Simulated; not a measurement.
Some values are withheld and marked by numbers in brackets.

### Vibrations at H_F in BaLiF3 (Pm-3m)

The cell holds 80 atoms: 16 Ba, 16 Li, 47 F and 1 H. Its edges and angles: a = 11.263 Å, b = 11.263 Å, c = 11.263 Å, α = 60.0°, β = 60.0°, γ = 60.0°. It derives from BaLiF3 (space group Pm-3m). Nearest the centre at fractional (0.500, 0.250, 0.750): H55 at 0.00 Å, Li14 at 2.17 Å, Li53 at 2.17 Å, F8 at 2.69 Å, F40 at 2.69 Å, F49 at 2.69 Å, F77 at 2.69 Å, F57 at 2.69 Å. The cell carries charge +1.

- method: plane-wave PAW DFT, r2SCAN; finite-displacement force constants among the atoms nearest to a defect, the others at rest
- program: unnamed code
- settings: cutoff 500 eV, 1×1×1 k-mesh, smearing width 0.01 eV, sites displaced 5, cell from the host's, relaxed in a run of its own
- cost: 1 run, 8 min in all on 4 threads of Intel Xeon 6975P-C (Granite Rapids), shared host (the runs of this entry)
- notes: The cell carries charge +1 in a uniform background. One k-point samples the zone, so gaps and level spacings can miss the band edges. The program’s warnings: locked moment state unchecked and xc grid below advised for finite displacements. Limits: harmonic modes at zero temperature, the far atoms held, one cell of 80 atoms sampled at the zone centre, and r2SCAN’s own bond lengths, which move frequencies by a few per cent. The run warns that the grid of the exchange–correlation energy is coarse for finite displacements.
- atoms displaced: 5
- highest modes: [1]
- highest mode lies on: H55 and 2 Li, share 1.00

Fill in the bracketed values.

[1] highest modes (Ba16Li16HF47 (H_F)): 565, 525, 451, 451 cm⁻¹. The highest mode among the displaced atoms lies at 565 cm⁻¹, with a share of 1.00 on H55 and 2 Li.

[Hosts, paths, dates, database ids (printed as entryN), source tags and the programs' standing remarks are cut or masked in the printed files.]
